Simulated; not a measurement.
# CuCO3: which magnetic order is lowest

Aim: find out whether CuCO3 carries moments, and which collinear order costs least.

Calculated with an electronic-structure code; PBEsol with U = 6 eV on Cu d; plane-wave spin-polarised DFT, collinear, PAW, self-consistent single point; PAW set soft_1.

## 1. Set-up

It takes space group Cm (No. 8, monoclinic). The conventional cell has a = 7.933 Å, b = 4.821 Å, c = 3.092 Å, α = 90.00°, β = 98.99°, γ = 90.00°. Cu has 5 O at 1.98 to 2.22 Å nearest. Nearest to C lie 3 O at 1.24 to 1.33 Å. Nearest to O lie 1 C at 1.33 Å and 2 Cu at 1.98 to 2.05 Å. Nearest to O lie 1 C at 1.24 Å and 1 Cu at 2.22 Å. Farther neighbours and most contacts between anions are not listed.

## 2. Order 1, typed as ferro +

The first start has every moment pointing the same way.

File input.yaml:

```yaml
crystal:
  lattice:
    - [3.966388, -2.410504, 0.0]
    - [3.966388, 2.410504, 0.0]
    - [-0.483072, 0.0, 3.053562]
  atoms:
    - { symbol: Cu, position: [0.436546, 0.436546, 0.462106], spin: 1.0 }
    - { symbol: C, position: [0.021464, 0.021464, 0.110588] }
    - { symbol: O, position: [0.70691, 0.171647, 0.977615] }
    - { symbol: O, position: [0.171647, 0.70691, 0.977615] }
    - { symbol: O, position: [0.153434, 0.153434, 0.387078] }
magnetization:
  spin_polarized: true
kpoints:
  mp_grid: { grid: [8, 8, 10] }
hamiltonian:
  xc: pbesol
  hubbard:
    sites: [{ species: Cu, l: d, u_eff: 6.0 }]
    projectors: ortho-atomic
  pseudopotentials: { kind: paw, paw: { folder: soft_1 }, xc_functional: pbe }
scf:
  occupations: { method: fermi_dirac, width: 0.05 }
checkpoint:
  write: ground.run
  compress: false
  write_wavefunctions: false
  write_every: 100000
```

Command:

```sh
$ dft run input.yaml --threads 4 --pin off --max-ram 8192MiB --backend cpu --events-out ev --progress --plain --runs-dir out
```

Numbers of over 12 decimals in the logs are rounded to 6 here.

What it wrote:

```text
Engine: dft, aarch64-unknown-linux-gnu
Pseudopotentials: kind: paw
Pseudopotential: Cu, paw, valence charge 19, recommended cutoff 420 eV (normal), soft_1/Cu.paw
Pseudopotential: C, paw, valence charge 4, recommended cutoff 420 eV (normal), soft_1/C.paw
Pseudopotential: O, paw, valence charge 6, recommended cutoff 420 eV (normal), soft_1/O.paw
Functional definition: PBEsol
  exchange = pbesol_x
  correlation = pbesol_c
Crystal: 5 atoms, lattice volume = 58.390 Å³
Basis set: ecut = 420 eV, 1133 PW (Γ)
Bands: 26, of which v1, the nominal top of the filled ones, is band 21 counted from 1 (20 counted from 0)
Symmetry: 2 space group operations
Space group: Cm (ITA 8), of the structure as read, at distance tolerance 3.9e-5 Å
Magnetic group: BNS 8.32 (UNI 39), of the structure as read, at distance tolerance 3.9e-5 Å
k-points: 186 of 640 (time reversal used)
Non-local potential: Cu, projectors of the file, l = 0: 3, l = 1: 2, l = 2: 3, l = 3: 1
Non-local potential: C, projectors of the file, l = 0: 2, l = 1: 2, l = 2: 1
Non-local potential: O, projectors of the file, l = 0: 2, l = 1: 2, l = 2: 1
PAW form: soft (Blöchl's): semilocal exchange-correlation on the pseudo side does not see the compensation charge
PAW frozen core: Cu, regenerated for the run's functional, and the local potential with it (the file was generated under x = pbe(κ = 0.804, μ = 0.219515), c = pbe(β = 0.066725))
PAW frozen core: C, regenerated for the run's functional, and the local potential with it (the file was generated under x = pbe(κ = 0.804, μ = 0.219515), c = pbe(β = 0.066725))
PAW frozen core: O, regenerated for the run's functional, and the local potential with it (the file was generated under x = pbe(κ = 0.804, μ = 0.219515), c = pbe(β = 0.066725))
PAW one-centre angular grid: Cu, 590 points (default); XC on 64 Gauss nodes
PAW one-centre angular grid: C, 110 points (default); XC on 64 Gauss nodes
PAW one-centre angular grid: O, 110 points (default); XC on 64 Gauss nodes
Initial density: superposition of atomic densities (chi_scale 0.1, normalization cell, long waves kept (reshape's long-wave potential 0.08 eV rms))
Starting moments: Σ|m| = 1 μB on 1 of 5 sites
Initial wavefunctions: pseudopotential atomic-orbital guess
Functional: x = pbesol(κ = 0.804, μ = 0.123457), c = pbesol(β = 0.046)
SCF iter   1: F=—  HF=-8516.495244 eV  |F-HF|=—  |Δ(HF+E_count)|=         —  Δρ=1.45e-1 (↑3.39e-2 ↓1.45e-1)  dr2=1.36e1  dr2_m=2.36e0  M=0.081 μB ∫|m|=0.106 μB  β_m=0.30  ethr=3.10e-3  ⟨swp⟩=5.8  Hψ=39823  notcnv=0
preconditioner: auto → none  [metal: Δε(μ)=0.001 eV  Ē_g=15.953 eV  σ=0.050 eV  W_gap=0.01  n_scr=14 (ndim 8)  ℏωp=27.9 eV  f_vac=0.164  D(μ)=4.77/eV (n_scr^D=54)  sad-step TF]
SCF iter   2: F=—  HF=-8514.167421 eV  |F-HF|=—  |Δ(HF+E_count)|=    2.33e0  Δρ=6.76e-2 (↑3.41e-2 ↓6.76e-2)  dr2=3.30e0  dr2_m=9.00e-1  M=0.203 μB ∫|m|=0.223 μB  β_m=0.30  ethr=3.10e-3  ⟨swp⟩=3.0  Hψ=22708  notcnv=0  defer=372
SCF iter   3: F=—  HF=-8513.550184 eV  |F-HF|=—  |Δ(HF+E_count)|=   6.17e-1  Δρ=3.70e-2 (↑3.70e-2 ↓2.76e-2)  dr2=1.07e0  dr2_m=2.17e-1  M=0.433 μB ∫|m|=0.448 μB  β_m=0.30  ethr=3.10e-3  ⟨swp⟩=2.6  Hψ=18711  notcnv=0  defer=372
SCF iter   4: F=—  HF=-8513.499938 eV  |F-HF|=—  |Δ(HF+E_count)|=   5.02e-2  Δρ=2.61e-2 (↑2.61e-2 ↓1.91e-2)  dr2=2.96e-1  dr2_m=9.13e-2  M=0.411 μB ∫|m|=0.431 μB  β_m=0.30  ethr=2.60e-3  ⟨swp⟩=3.0  Hψ=18482  notcnv=0  defer=372
SCF iter   5: F=—  HF=-8513.652214 eV  |F-HF|=—  |Δ(HF+E_count)|=   1.52e-1  Δρ=1.30e-2 (↑8.97e-3 ↓1.30e-2)  dr2=5.62e-2  dr2_m=3.86e-2  M=0.451 μB ∫|m|=0.470 μB  β_m=0.30  ethr=7.22e-4  ⟨swp⟩=2.0  Hψ=18624  notcnv=0  defer=372
SCF iter   6: F=—  HF=-8513.778926 eV  |F-HF|=—  |Δ(HF+E_count)|=   1.27e-1  Δρ=2.64e-2 (↑1.21e-2 ↓2.64e-2)  dr2=4.45e-1  dr2_m=6.73e-2  M=0.687 μB ∫|m|=0.707 μB  β_m=1.00  ethr=1.37e-4  ⟨swp⟩=2.4  Hψ=20118  notcnv=0  defer=372
SCF iter   7: F=—  HF=-8513.843533 eV  |F-HF|=—  |Δ(HF+E_count)|=   6.46e-2  Δρ=2.53e-2 (↑9.69e-3 ↓2.53e-2)  dr2=4.39e-1  dr2_m=5.38e-2  M=0.867 μB ∫|m|=0.899 μB  β_m=1.00  ethr=1.37e-4  ⟨swp⟩=2.1  Hψ=18441  notcnv=0  defer=372
SCF iter   8: F=—  HF=-8513.891338 eV  |F-HF|=—  |Δ(HF+E_count)|=   4.78e-2  Δρ=2.10e-2 (↑1.04e-2 ↓2.10e-2)  dr2=3.88e-1  dr2_m=2.21e-2  M=0.971 μB ∫|m|=1.010 μB  β_m=1.00  ethr=1.37e-4  ⟨swp⟩=2.2  Hψ=15437  notcnv=0  defer=372
SCF iter   9: F=—  HF=-8514.158147 eV  |F-HF|=—  |Δ(HF+E_count)|=   2.67e-1  Δρ=6.42e-2 (↑1.32e-2 ↓6.42e-2)  dr2=2.37e0  dr2_m=4.28e-1  M=0.670 μB ∫|m|=0.708 μB  β_m=0.30  ethr=1.37e-4  ⟨swp⟩=3.4  Hψ=23851  notcnv=0  defer=372
SCF iter  10: F=—  HF=-8513.896759 eV  |F-HF|=—  |Δ(HF+E_count)|=   2.61e-1  Δρ=1.42e-2 (↑4.09e-3 ↓1.42e-2)  dr2=1.26e-1  dr2_m=1.79e-2  M=0.958 μB ∫|m|=1.001 μB  β_m=1.00  ethr=1.37e-4  ⟨swp⟩=3.0  Hψ=23461  notcnv=0  defer=372
[...]
spin-set hold released at iteration 13 (site moments contracting): the magnetisation degrees of freedom join the quasi-Newton model from the next iteration; the mixer history was flushed
[...]
SCF iter  17: F=—  HF=-8514.031308 eV  |F-HF|=—  |Δ(HF+E_count)|=   4.41e-3  Δρ=3.05e-3 (↑6.13e-4 ↓3.05e-3)  dr2=4.54e-3  dr2_m=1.20e-3  M=0.999 μB ∫|m|=1.060 μB  β_m=0.39  ethr=2.00e-6  ⟨swp⟩=2.0  Hψ=19809  notcnv=0  defer=375
SCF iter  18: F=—  HF=-8514.030845 eV  |F-HF|=—  |Δ(HF+E_count)|=   4.63e-4  Δρ=2.36e-4 (↑2.10e-4 ↓2.36e-4)  dr2=1.67e-5  dr2_m=2.32e-5  M=0.999 μB ∫|m|=1.059 μB  β_m=0.49  ethr=2.00e-6  ⟨swp⟩=2.0  Hψ=16928  notcnv=0  defer=375
SCF iter  19: F=—  HF=-8514.030848 eV  |F-HF|=—  |Δ(HF+E_count)|=   3.40e-6  Δρ=1.66e-4 (↑1.38e-4 ↓1.66e-4)  dr2=7.55e-6  dr2_m=1.03e-5  M=0.999 μB ∫|m|=1.058 μB  β_m=0.57  ethr=4.07e-8  ⟨swp⟩=2.0  Hψ=14904  notcnv=0  defer=375
SCF iter  20: F=—  HF=-8514.030852 eV  |F-HF|=—  |Δ(HF+E_count)|=   3.78e-6  Δρ=8.41e-5 (↑3.81e-5 ↓8.41e-5)  dr2=1.85e-6  dr2_m=1.75e-6  M=0.999 μB ∫|m|=1.058 μB  β_m=0.61  ethr=1.84e-8  ⟨swp⟩=2.0  Hψ=15981  notcnv=0  defer=375
SCF iter  21: F=—  HF=-8514.030853 eV  |F-HF|=—  |Δ(HF+E_count)|=   7.12e-7  Δρ=2.14e-5 (↑2.14e-5 ↓1.75e-5)  dr2=1.00e-7  dr2_m=1.67e-7  M=0.999 μB ∫|m|=1.057 μB  β_m=0.75  ethr=4.51e-9  ⟨swp⟩=2.0  Hψ=15017  notcnv=0  defer=375
iter 22 did not close the SCF: its close was put off for a magnetic moment that had not settled (scf_convergence_deferred on its scf_iter line)
SCF iter  22: F=-8514.030853 eV  HF=-8514.030853 eV  |F-HF|=2.43e-8  |Δ(HF+E_count)|=   1.18e-7  Δρ=7.81e-6 (↑3.52e-6 ↓7.81e-6)  dr2=4.37e-8  dr2_m=6.47e-9  M=0.999 μB ∫|m|=1.057 μB  β_m=0.71  ethr=2.44e-10  ⟨swp⟩=3.0  Hψ=23008  notcnv=0
iter 23 met the thresholds in force, and the SCF goes on: an eigenvalue changes by 0.98 meV, over its tolerance of 0.50 meV (output.eigenvalues, Limitations)
SCF iter  23: F=-8514.030853 eV  HF=-8514.030853 eV  |F-HF|=3.07e-8  |Δ(HF+E_count)|=   1.53e-8  Δρ=6.03e-6 (↑3.98e-6 ↓6.03e-6)  dr2=3.37e-8  dr2_m=2.09e-9  M=0.999 μB ∫|m|=1.057 μB  β_m=0.65  ethr=1.07e-10  ⟨swp⟩=1.0  Hψ=27938  notcnv=0
SCF iter  24: F=-8514.030853 eV  HF=-8514.030853 eV  |F-HF|=2.90e-9  |Δ(HF+E_count)|=   3.10e-9  Δρ=2.63e-6 (↑1.46e-6 ↓2.63e-6)  dr2=2.63e-9  dr2_m=1.11e-9  M=0.999 μB ∫|m|=1.057 μB  ethr=8.22e-11  ⟨swp⟩=1.0  Hψ=27326  notcnv=0
SCF 1 converged in 24 iterations: F = -8514.030853 eV  dr2 = 2.63e-9
  greatest PAW one-centre occupation: 1.000 electrons in one spin orbital (limit 2), on the Cu atom at site 0 (counted from 0), in its partial waves of l = 0
SCF converged after 24 iterations
an eigenvalue changed by more than its tolerance at an iteration that met the thresholds in force, so the SCF went on 1 time: the last check found none over its tolerance
Magnetization: 0.9992 μB (20.9996 up, 20.0004 down)
Absolute magnetization: 1.0425 μB (∫|ρ↑−ρ↓|, with the PAW one-centre terms)
Spin contamination: 0.0014 ħ² per cell (⟨S²⟩ above its minimum at these occupations)
Per-site moments (μB) at R_I (Å): [(0.671385, 0.816588), (0.00108074, 0.513056), (0.095737, 0.548059), (0.095737, 0.548059), (0.023131, 0.513056)]
Free energy (F): -8514.030853 eV
Harris-Foulkes:  -8514.030853 eV  (|F-HF|=2.90e-9)
Internal energy: -8514.030398 eV  (E = F + TS)
E sigma→0 (E₀):  -8514.030626 eV
Entropy (-TS):   -0.000455 eV (-0.091 meV/atom)
Fermi energy:    4.493533 eV
--- Per-component energies (eV) ---
  E_band       = -704.305691
  E_kinetic    = 844.209741
  E_local      = -7823.593217  (includes V_loc(G=0)·N_el)
  E_nonlocal   = 1073.160509
  E_hartree    = 3253.255349
  E_xc         = -321.498301
  E_vxc        = -410.942269  (∫ρ·V_xc dr)
  E_hubbard    = 0.821822  (on-site DFT+U / exact-exchange correction)
  E_vhub       = -26.346160  (the Hubbard potential's part of the band-sum identity)
  E_paw        = -2341.068586  (= ΣΔE_a)
  E_vpaw       = -867.306234  (= ΣTr[D̂ρ^β])
  E_aug_tail   = 0.003373  (compensation charges beyond the density's cutoff)
  E_ewald      = -3199.654255
  E_core_change = 0.333167  (= ΣΔE_core)
  E_smearing   = -0.000455  (= −TS)
  E_closure    = 0.000000  (closes the sum)
  Σ components = -8514.030853   (vs F -8514.030853, Δ=0.00e0)
Occupation matrices written to <dir>
```

It took 37 s on 4 threads of Arm Neoverse V2, shared host; peak memory 0.81 GiB.

Reading the cycles: dr2 is the Hartree energy of the density residual (eV), the measure of convergence; HF is the Harris–Foulkes estimate of the energy, which meets the free energy F at convergence.

Site moment by atom:

```
atom  site moment (μB)
 Cu1             0.671
  C2             0.001
  O3             0.096
  O4             0.096
  O5             0.023
```

The run ends ferromagnetic, with moments up to 0.671 μB.

## 3. Start 2: antiferro q=(0,0,1/2) +−

Wavevectors q are in fractions of the reciprocal vectors of the first cell as typed.

Now an order with opposed moments, at the same cutoff and smearing.

The shells start from the occupation matrices of the lowest run so far, in the hope that the orders share one orbital state.

The cell is doubled to 10 atoms to hold this order.

File input.yaml:

```yaml
crystal:
  lattice:
    - [3.966388, -2.410504, 0.0]
    - [3.966388, 2.410504, 0.0]
    - [-0.966144, 0.0, 6.107124]
  atoms:
    - { symbol: Cu, position: [0.436546, 0.436546, 0.231053], spin: 1.0 }
    - { symbol: Cu, position: [0.436546, 0.436546, 0.731053], spin: -1.0 }
    - { symbol: C, position: [0.021464, 0.021464, 0.055294] }
    - { symbol: C, position: [0.021464, 0.021464, 0.555294] }
    - { symbol: O, position: [0.70691, 0.171647, 0.4888075] }
    - { symbol: O, position: [0.70691, 0.171647, 0.9888075] }
    - { symbol: O, position: [0.171647, 0.70691, 0.4888075] }
    - { symbol: O, position: [0.171647, 0.70691, 0.9888075] }
    - { symbol: O, position: [0.153434, 0.153434, 0.193539] }
    - { symbol: O, position: [0.153434, 0.153434, 0.693539] }
magnetization:
  spin_polarized: true
kpoints:
  mp_grid: { grid: [8, 8, 5] }
hamiltonian:
  xc: pbesol
  hubbard:
    occupation_matrices:
      a0_more:
        matrix:
          - [0.9945, -0.0013, 0.0, 0.0028, 0.0]
          - [-0.0013, 0.9968, 0.0, 0.0011, 0.0]
          - [0.0, 0.0, 0.9924, 0.0, -0.0002]
          - [0.0028, 0.0011, 0.0, 0.9951, 0.0]
          - [0.0, 0.0, -0.0002, 0.0, 0.9977]
      a0_less:
        matrix:
          - [0.994, -0.0018, 0.0, 0.0036, 0.0]
          - [-0.0018, 0.9967, 0.0, 0.0017, 0.0]
          - [0.0, 0.0, 0.3944, 0.0, -0.1193]
          - [0.0036, 0.0017, 0.0, 0.9941, 0.0]
          - [0.0, 0.0, -0.1193, 0.0, 0.9743]
    sites:
      - { site: 0, l: d, u_eff: 6.0, starting_ns: [{ spin: up, occupation_matrix: a0_more }, { spin: down, occupation_matrix: a0_less }] }
      - { site: 1, l: d, u_eff: 6.0, starting_ns: [{ spin: up, occupation_matrix: a0_less }, { spin: down, occupation_matrix: a0_more }] }
    projectors: ortho-atomic
  pseudopotentials: { kind: paw, paw: { folder: soft_1 }, xc_functional: pbe }
scf:
  occupations: { method: fermi_dirac, width: 0.05 }
  lower_state_search: "off"
checkpoint:
  write: ground.run
  compress: false
  write_wavefunctions: false
  write_every: 100000
```

What it wrote:

```text
[...]
Crystal: 10 atoms, lattice volume = 116.780 Å³
Basis set: ecut = 420 eV, 2261 PW (Γ)
Bands: 52, of which v1, the nominal top of the filled ones, is band 41 counted from 1 (40 counted from 0)
Symmetry: 2 space group operations
[...]
k-points: 93 of 320 (time reversal used)
[...]
Starting moments: Σ|m| = 2 μB on 2 of 10 sites
Starting magnetic order: antiferromagnet; a translation exchanges its spin sublattices: spin-degenerate at every k-point
[...]
the translation (0, 0, 0.5) carries every atom to within crystal.symmetry.tolerance of an atom of its element with the starting moment reversed, but both spin channels are solved: the dense FFT box has an odd point count along it
SCF iter   1: F=—  HF=-17031.090846 eV  |F-HF|=—  |Δ(HF+E_count)|=         —  Δρ=9.76e-2 (↑9.76e-2 ↓9.76e-2)  dr2=2.33e1  dr2_m=3.96e0  M=0.000 μB ∫|m|=0.479 μB  β_m=0.30  ethr=3.10e-3  ⟨swp⟩=5.9  Hψ=34377  notcnv=0  defer=256
[...]
SCF iter   2: F=—  HF=-17028.323286 eV  |F-HF|=—  |Δ(HF+E_count)|=    2.77e0  Δρ=4.18e-2 (↑4.18e-2 ↓4.18e-2)  dr2=3.74e0  dr2_m=3.46e-1  M=-0.000 μB ∫|m|=1.748 μB  β_m=1.00  ethr=3.10e-3  ⟨swp⟩=2.9  Hψ=20736  notcnv=0  defer=796
[...]
spin=Collinear: Resta preconditioning applied to the charge; magnetization (m = ρ↑ − ρ↓) channel mixes plain (no charge-response kernel on spin).
SCF iter   3: F=—  HF=-17027.699711 eV  |F-HF|=—  |Δ(HF+E_count)|=   6.24e-1  Δρ=2.33e-2 (↑2.33e-2 ↓2.33e-2)  dr2=1.47e0  dr2_m=2.90e-2  M=0.000 μB ∫|m|=1.726 μB  β_m=0.30  ethr=3.10e-3  ⟨swp⟩=2.0  Hψ=16909  notcnv=0  defer=792
[...]
SCF iter  17: F=-17028.065600 eV  HF=-17028.065600 eV  |F-HF|=4.32e-8  |Δ(HF+E_count)|=   4.10e-8  Δρ=5.13e-6 (↑5.13e-6 ↓3.25e-6)  dr2=4.28e-8  dr2_m=4.10e-9  M=0.000 μB ∫|m|=1.838 μB  ethr=7.29e-11  ⟨swp⟩=1.0  Hψ=26790  notcnv=0
SCF 1 converged in 17 iterations: F = -17028.065600 eV  dr2 = 4.28e-8
[...]
SCF converged after 17 iterations
Magnetization: 0.0000 μB (41.0000 up, 41.0000 down)
Absolute magnetization: 1.8220 μB (∫|ρ↑−ρ↓|, with the PAW one-centre terms)
[...]
Per-site moments (μB) at R_I (Å): [(0.666190, 0.816588), (-0.666163, 0.816588), (-0.001876, 0.513056), (0.00187614, 0.513056), (-0.037280, 0.548059), (0.037274, 0.548059), (-0.037280, 0.548059), (0.037274, 0.548059), (-0.011411, 0.513056), (0.011408, 0.513056)]
Free energy (F): -17028.065600 eV
[...]
Internal energy: -17028.065112 eV  (E = F + TS)
E sigma→0 (E₀):  -17028.065356 eV
Entropy (-TS):   -0.000488 eV (-0.049 meV/atom)
Fermi energy:    4.515588 eV
[...]
--- Specified on-site occupations, and those of the state reported ---
  electrons in the specified blocks: 18.6600 specified, 18.6629 found
  site 1 (l=d) ↑: largest change of an orbital's occupation 0.0023; electrons 4.3535 specified, 4.3564 found; spectral distance 0.0020
  site 0 (l=d) ↓: largest change of an orbital's occupation 0.0023; electrons 4.3535 specified, 4.3564 found; spectral distance 0.0020
[...]
Occupation matrices written to <dir>
```

Run time: 52 s. Hardware: 4 threads; peak memory 1.1 GiB; 3.5 min of CPU time.

Site moment by atom:

```
atom  site moment (μB)
 Cu1             0.666
 Cu2            -0.666
  C3            -0.002
  C4             0.002
  O5            -0.037
  O6             0.037
  O7            -0.037
  O8             0.037
  O9            -0.011
 O10             0.011
```

The run ends antiferromagnetic, with moments up to 0.666 μB, 0.389 meV an atom below the first run in free energy.

## 4. Run 3 (antiferro q=(0,1/2,1/2) +−)

The density is converged from the given moments; the state reached depends on that start.

To compare like with like, the orbital state of the lowest run so far is carried over.

This order needs a doubled cell of 10 atoms.

This run holds the same structure in another cell (b 4.641 → 9.283 Å, c 6.183 → 5.222 Å, α 97.7 → 35.9°, β 97.7 → 70.7°).

File input.yaml:

```yaml
crystal:
  lattice:
    - [3.966388, -2.410504, 0.0]
    - [7.932776, 4.821008, 0.0]
    - [3.483316, 2.410504, 3.053562]
  atoms:
    - { symbol: Cu, position: [0.436546, 0.98722, 0.462106], spin: 1.0 }
    - { symbol: Cu, position: [0.436546, 0.48722, 0.462106], spin: -1.0 }
    - { symbol: C, position: [0.021464, 0.955438, 0.110588] }
    - { symbol: C, position: [0.021464, 0.455438, 0.110588] }
    - { symbol: O, position: [0.70691, 0.597016, 0.977615] }
    - { symbol: O, position: [0.70691, 0.097016, 0.977615] }
    - { symbol: O, position: [0.171647, 0.8646475, 0.977615] }
    - { symbol: O, position: [0.171647, 0.3646475, 0.977615] }
    - { symbol: O, position: [0.153434, 0.883178, 0.387078] }
    - { symbol: O, position: [0.153434, 0.383178, 0.387078] }
magnetization:
  spin_polarized: true
kpoints:
  mp_grid: { grid: [7, 5, 9] }
hamiltonian:
  xc: pbesol
  hubbard:
    occupation_matrices:
      a0_more:
        matrix:
          - [0.9943, -0.0014, 0.0, 0.003, 0.0]
          - [-0.0014, 0.9966, 0.0, 0.0013, 0.0]
          - [0.0, 0.0, 0.9919, 0.0, -0.0004]
          - [0.003, 0.0013, 0.0, 0.9946, 0.0]
          - [0.0, 0.0, -0.0004, 0.0, 0.9975]
      a0_less:
        matrix:
          - [0.9942, -0.0017, 0.0, 0.0035, 0.0]
          - [-0.0017, 0.9969, 0.0, 0.0015, 0.0]
          - [0.0, 0.0, 0.3966, 0.0, -0.1199]
          - [0.0035, 0.0015, 0.0, 0.9948, 0.0]
          - [0.0, 0.0, -0.1199, 0.0, 0.9741]
    sites:
      - { site: 0, l: d, u_eff: 6.0, starting_ns: [{ spin: up, occupation_matrix: a0_more }, { spin: down, occupation_matrix: a0_less }] }
      - { site: 1, l: d, u_eff: 6.0, starting_ns: [{ spin: up, occupation_matrix: a0_less }, { spin: down, occupation_matrix: a0_more }] }
    projectors: ortho-atomic
  pseudopotentials: { kind: paw, paw: { folder: soft_1 }, xc_functional: pbe }
scf:
  occupations: { method: fermi_dirac, width: 0.05 }
  lower_state_search: "off"
checkpoint:
  write: ground.run
  compress: false
  write_wavefunctions: false
  write_every: 100000
```

What it wrote:

```text
[...]
Crystal: 10 atoms, lattice volume = 116.780 Å³
Basis set: ecut = 420 eV, 2283 PW (Γ)
Bands: 52, of which v1, the nominal top of the filled ones, is band 41 counted from 1 (40 counted from 0)
Symmetry: 1 space group operations
[...]
k-points: 158 of 315 (time reversal used)
[...]
Starting moments: Σ|m| = 2 μB on 2 of 10 sites
[...]
Free energy (F): -17028.136369 eV
[...]
Internal energy: -17028.136332 eV  (E = F + TS)
E sigma→0 (E₀):  -17028.136350 eV
Entropy (-TS):   -0.000036 eV (-0.004 meV/atom)
Fermi energy:    4.612606 eV
[...]
--- Specified on-site occupations, and those of the state reported ---
  electrons in the specified blocks: 18.6630 specified, 18.7028 found
[...]
Occupation matrices written to <dir>
[key lines of the parts left out:]
SCF converged after 18 iterations
Magnetization: 0.0000 μB (41.0000 up, 41.0000 down)
```

Run time: 48 s. Hardware: 4 threads; peak memory 1.5 GiB; 3.1 min of CPU time.

Site moment by atom:

```
atom  site moment (μB)
 Cu1             0.641
 Cu2            -0.641
  C3             0.000
  C4             0.000
  O5            -0.029
  O6             0.029
  O7            -0.030
  O8             0.030
  O9            -0.001
 O10             0.001
```

The run ends antiferromagnetic, with moments up to 0.641 μB, 7.47 meV an atom below the first run in free energy.

(Part 1 of 2 ends here.)

[Logs and program files are shortened in this print: banners, set-up blocks, solver, clock and traceback lines can be left out without a mark of their own.]

[Logs are printed without paths, hosts, clocks, repeated set-up lines and the standing remarks that a program may print on its own settings, such as how far it seeks lower states.]

[Hosts, paths, dates, database ids (printed as entryN), source tags and the programs' standing remarks are cut or masked in the printed files.]

[Where a cell is said to come from a database of computed structures, the database is the Materials Project.]
